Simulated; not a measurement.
# MnS (Rambergite) in P6_3mc, not its usual structure: which magnetic order is lowest

Does MnS (Rambergite) in P6_3mc, not its usual structure prefer parallel or opposed moments?

Method: PBEsol; plane-wave spin-polarised DFT, collinear, default PAW files, self-consistent single point.

This is a report of a sequence of runs, with most program output left out.

The database entry behind the starting cell differs from later determinations by our own check (about 0.3 % short against later determinations), so it need not match the best structure at ambient conditions.

In doubt: warnings of the run leave room for a lower electronic state (steps 2, 5, 7), so energies may not be the lowest and differences between runs may mislead; couplings from runs with rigid moments are approximate, which bears on exchange couplings and what follows from them.

### 1. Set-up

The structure is hexagonal, space group P6_3mc (No. 186). The conventional cell has a = 3.976 Å, b = 3.976 Å, c = 6.432 Å, α = 90.00°, β = 90.00°, γ = 120.00°. Nearest to Mn lie 4 S at 2.41 to 2.48 Å. Nearest to S lie 4 Mn at 2.41 to 2.48 Å. Farther neighbours and most contacts between anions are not listed.

### 2. Start 1: ferro ++

The density is converged from the given moments; the state reached depends on that start.

All moments start parallel, the simplest order.

Input file input.yaml:

```yaml
crystal:
  lattice:
    - [3.976, 0.0, 0.0]
    - [-1.988, 3.4433170054, 0.0]
    - [0.0, 0.0, 6.432]
  atoms:
    - { symbol: Mn, position: [0.3333333333, 0.6666666667, 0.0], spin: 4.5 }
    - { symbol: Mn, position: [0.6666666667, 0.3333333333, 0.5], spin: 4.5 }
    - { symbol: S, position: [0.3333333333, 0.6666666667, 0.385] }
    - { symbol: S, position: [0.6666666667, 0.3333333333, 0.885] }
magnetization:
  spin_polarized: true
kpoints:
  mp_grid: { grid: [8, 8, 4] }
hamiltonian:
  xc: pbesol
scf:
  occupations: { method: fermi_dirac, width: 0.1 }
checkpoint:
  write: ground.run
  compress: false
  write_wavefunctions: false
  write_every: 100000
```

On the command line:

```bash
> dft run input.yaml --threads 2 --pin off --max-ram 5120MiB --backend cpu --events-out ev --progress --plain --runs-dir out
```

Elapsed: 10 s, on 2 threads of Arm Neoverse V1, shared host; peak memory 0.39 GiB.

Site moment by atom:

| atom | site moment (μB) |
| --- | --- |
| Mn1 | 4.13 |
| Mn2 | 4.13 |
| S3 | 0.12 |
| S4 | 0.12 |

The run ends ferromagnetic, with moments up to 4.13 μB.

### 3. Order 2, typed as antiferro +−

Opposed moments come next; the k mesh has the same density, so that energies compare.

input.yaml: that of step 2 with these lines changed.

```diff
@@ -7,3 +7,3 @@
     - { symbol: Mn, position: [0.3333333333, 0.6666666667, 0.0], spin: 4.5 }
-    - { symbol: Mn, position: [0.6666666667, 0.3333333333, 0.5], spin: 4.5 }
+    - { symbol: Mn, position: [0.6666666667, 0.3333333333, 0.5], spin: -4.5 }
     - { symbol: S, position: [0.3333333333, 0.6666666667, 0.385] }
```

Elapsed: 11 s, on 2 threads; peak memory 0.42 GiB.

Site moment by atom:

| atom | site moment (μB) |
| --- | --- |
| Mn1 | 4.03 |
| Mn2 | -4.03 |
| S3 | -0.05 |
| S4 | 0.05 |

The run ends antiferromagnetic, with moments up to 4.03 μB, 83.3 meV an atom below the first run in free energy.

### 4. Start 3: antiferro q=(0,1/2,1/2) +−+−

Wavevectors q are in fractions of the reciprocal vectors of the first cell as typed.

This order needs a doubled cell of 8 atoms.

input.yaml, the sections that differ from step 3:

```yaml
crystal:
  lattice:
    - [3.976, 0.0, 0.0]
    - [-3.976, 6.8866340108, 0.0]
    - [-1.988, 3.4433170054, 6.432]
  atoms:
    - { symbol: Mn, position: [0.3333333333, 0.3333333334, 0.0], spin: 4.5 }
    - { symbol: Mn, position: [0.3333333333, 0.8333333333, 0.0], spin: -4.5 }
    - { symbol: Mn, position: [0.6666666667, 0.9166666666, 0.5], spin: 4.5 }
    - { symbol: Mn, position: [0.6666666667, 0.4166666666, 0.5], spin: -4.5 }
    - { symbol: S, position: [0.3333333333, 0.1408333333, 0.385] }
    - { symbol: S, position: [0.3333333333, 0.6408333333, 0.385] }
    - { symbol: S, position: [0.6666666667, 0.7241666666, 0.885] }
    - { symbol: S, position: [0.6666666667, 0.2241666666, 0.885] }
kpoints:
  mp_grid: { grid: [8, 8, 8] }
# magnetization, hamiltonian, scf, checkpoint: as in step 3
```

Elapsed: 3.4 min, on 2 threads; peak memory 2.2 GiB.

Site moment by atom:

| atom | site moment (μB) |
| --- | --- |
| Mn1 | 3.98 |
| Mn2 | -3.98 |
| Mn3 | 3.98 |
| Mn4 | -3.98 |
| S5 | 0.05 |
| S6 | -0.05 |
| S7 | 0.00 |
| S8 | 0.00 |

The run ends antiferromagnetic, with moments up to 3.98 μB, 119 meV an atom below the first run in free energy.

### 5. Start 4: antiferro q=(0,1/2,0) +−+−

The cell is doubled to 8 atoms to hold this order.

This run holds the same structure in another cell (c 7.562 → 6.432 Å, α 58.3 → 90.0°, β 105.2 → 90.0°).

input.yaml, the sections that differ from step 4:

```yaml
crystal:
  lattice:
    - [3.976, 0.0, 0.0]
    - [-3.976, 6.8866340108, 0.0]
    - [0.0, 0.0, 6.432]
  atoms:
    - { symbol: Mn, position: [0.3333333333, 0.3333333334, 0.0], spin: 4.5 }
    - { symbol: Mn, position: [0.3333333333, 0.8333333333, 0.0], spin: -4.5 }
    - { symbol: Mn, position: [0.6666666667, 0.1666666666, 0.5], spin: 4.5 }
    - { symbol: Mn, position: [0.6666666667, 0.6666666666, 0.5], spin: -4.5 }
    - { symbol: S, position: [0.3333333333, 0.3333333334, 0.385] }
    - { symbol: S, position: [0.3333333333, 0.8333333333, 0.385] }
    - { symbol: S, position: [0.6666666667, 0.1666666666, 0.885] }
    - { symbol: S, position: [0.6666666667, 0.6666666666, 0.885] }
kpoints:
  mp_grid: { grid: [8, 4, 4] }
# magnetization, hamiltonian, scf, checkpoint: as in step 4
```

Wall time 51 s (2 threads); peak memory 0.85 GiB.

The run ends antiferromagnetic, with moments up to 4.00 μB, 105 meV an atom below the first run in free energy.

### 6. Run 5 (antiferro q=(0,1/2,0) +−−+)

This order needs a doubled cell of 8 atoms.

input.yaml, the sections that differ from step 5:

```yaml
crystal:
  lattice:
    - [3.976, 0.0, 0.0]
    - [-3.976, 6.8866340108, 0.0]
    - [0.0, 0.0, 6.432]
  atoms:
    - { symbol: Mn, position: [0.3333333333, 0.3333333334, 0.0], spin: 4.5 }
    - { symbol: Mn, position: [0.3333333333, 0.8333333333, 0.0], spin: -4.5 }
    - { symbol: Mn, position: [0.6666666667, 0.1666666666, 0.5], spin: -4.5 }
    - { symbol: Mn, position: [0.6666666667, 0.6666666666, 0.5], spin: 4.5 }
    - { symbol: S, position: [0.3333333333, 0.3333333334, 0.385] }
    - { symbol: S, position: [0.3333333333, 0.8333333333, 0.385] }
    - { symbol: S, position: [0.6666666667, 0.1666666666, 0.885] }
    - { symbol: S, position: [0.6666666667, 0.6666666666, 0.885] }
# magnetization, kpoints, hamiltonian, scf, checkpoint: as in step 5
```

Elapsed: 53 s, on 2 threads; peak memory 0.84 GiB; 1.7 min of CPU time.

The run ends antiferromagnetic, with moments up to 3.96 μB, 132 meV an atom below the first run in free energy.

### 7. Start 6: antiferro q=(0,0,1/2) +−+−

This order needs a doubled cell of 8 atoms.

This run holds the same structure in another cell (b 7.952 → 3.976 Å, c 6.432 → 12.864 Å).

input.yaml, the sections that differ from step 6:

```yaml
crystal:
  lattice:
    - [3.976, 0.0, 0.0]
    - [-1.988, 3.4433170054, 0.0]
    - [0.0, 0.0, 12.864]
  atoms:
    - { symbol: Mn, position: [0.3333333333, 0.6666666667, 0.0], spin: 4.5 }
    - { symbol: Mn, position: [0.3333333333, 0.6666666667, 0.5], spin: -4.5 }
    - { symbol: Mn, position: [0.6666666667, 0.3333333333, 0.25], spin: 4.5 }
    - { symbol: Mn, position: [0.6666666667, 0.3333333333, 0.75], spin: -4.5 }
    - { symbol: S, position: [0.3333333333, 0.6666666667, 0.1925] }
    - { symbol: S, position: [0.3333333333, 0.6666666667, 0.6925] }
    - { symbol: S, position: [0.6666666667, 0.3333333333, 0.4425] }
    - { symbol: S, position: [0.6666666667, 0.3333333333, 0.9425] }
kpoints:
  mp_grid: { grid: [8, 8, 2] }
# magnetization, hamiltonian, scf, checkpoint: as in step 6
```

Wall time 18 s (2 threads); peak memory 0.58 GiB; 36 s of CPU time.

The run ends antiferromagnetic, with moments up to 4.07 μB, 47.8 meV an atom below the first run in free energy.

### 8. Energies of the orders

Lowest of the starts tried; no proof of the ground state. Ranking, by row:

| typed order | final state | order kept | energy over the lowest (meV an atom) | energy (meV a magnetic atom) | largest moment (μB) | net moment (μB a cell) | atoms |
| --- | --- | --- | --- | --- | --- | --- | --- |
| antiferro q=(0,1/2,0) +--+ | antiferromagnetic | yes | 0 | 0 | 3.961 | 0 | 8 |
| antiferro q=(0,1/2,1/2) +-+- | antiferromagnetic | yes | 12.13 | 24.27 | 3.98 | 0 | 8 |
| antiferro q=(0,1/2,0) +-+- | antiferromagnetic | yes | 26.87 | 53.73 | 3.999 | 0 | 8 |
| antiferro +- | antiferromagnetic | yes | 48.22 | 96.43 | 4.025 | 0 | 4 |
| antiferro q=(0,0,1/2) +-+- | antiferromagnetic | yes | 83.69 | 167.4 | 4.074 | 0 | 8 |
| ferro ++ | ferromagnetic | yes | 131.5 | 263 | 4.128 | 9.819 | 4 |

### 9. Do the couplings give these energies?

Couplings from a run on the lowest state (rigid moments), the nearest shells, then any above a tenth of the largest J:

| pair | distance (Å) | mean J (meV) | range within the shell (meV) |
| --- | --- | --- | --- |
| Mn–Mn | 3.95 | -11.4 | 1.1 |
| Mn–Mn | 3.98 | -15.9 | 0.93 |
| Mn–Mn | 5.61 | 0.180 | 0.49 |
| Mn–Mn | 6.43 | -0.894 | 0 |
| Mn–Mn | 6.87 | 0.200 | 0.12 |
| Mn–Mn | 6.89 | 0.366 | 0.036 |
| Mn–Mn | 7.56 | -0.0541 | 0.051 |
| Mn–Mn | 7.95 | 0.122 | 0.047 |

With E = −Σ J e·e over ordered pairs, summed pair by pair out to 9.92 Å, the orders cost (meV a magnetic atom):

| typed order | self-consistent | from the couplings |
| --- | --- | --- |
| antiferro q=(0,1/2,0) +--+ | 0.0 | 0.0 |
| antiferro q=(0,1/2,1/2) +-+- | 24.3 | 24.1 |
| antiferro q=(0,1/2,0) +-+- | 53.7 | 53.9 |
| antiferro +- | 96.4 | 84.6 |
| antiferro q=(0,0,1/2) +-+- | 167.4 | 145.1 |
| ferro ++ | 263.0 | 215.2 |

### 10. What came out

| Quantity | Value |
| --- | --- |
| lowest state found | antiferromagnetic (typed antiferro q=(0,1/2,0) +−−+) |
| largest site moment in that state | 3.96 μB |
| net moment a cell in that state | 0 μB |
| next state | antiferromagnetic, 24.3 meV a magnetic atom higher |

In words: Of the runs that finished, the antiferromagnetic state from the start «antiferro q=(0,1/2,0) +−−+» lies lowest, with moments up to 3.96 μB, 24 meV a magnetic atom below the next, another antiferromagnetic state. The moments on Mn change by no more than 5 % between the orders, so they keep their size. A coupling run on the lowest state with moments reads a negative rotation (-11 meV a cell at q = (0.20, -0.20, 0.00) of its cell, a point of a coarse mesh), so another order, collinear or not, may lie lower; for orders in the ranking the self-consistent energies outweigh this reading. The couplings rank the orders as the self-consistent runs do; the largest miss is 47.8 meV, on an order at 263 meV.

**Limits.** The k meshes of the cells are not all equivalent, which blurs small differences. Only free energies at a smearing of 0.1 eV are compared; with states at the Fermi level the differences shift at zero width. Only 6 distinct collinear end states were compared; further patterns, canted and longer-period orders are not in the ranking. The cell is a database entry; whether it is the phase that this substance takes at low temperature was not checked, so the results belong to this structure alone.

[Logs and program files are shortened in this print: banners, set-up blocks, solver, clock and traceback lines can be left out without a mark of their own.]

[Logs are printed without paths, hosts, clocks, repeated set-up lines and the standing remarks that a program may print on its own settings, such as how far it seeks lower states.]

[Hosts, paths, dates, database ids (printed as entryN), source tags and the programs' standing remarks are cut or masked in the printed files.]

[Where a cell is said to come from a database of computed structures, the database is the Materials Project.]
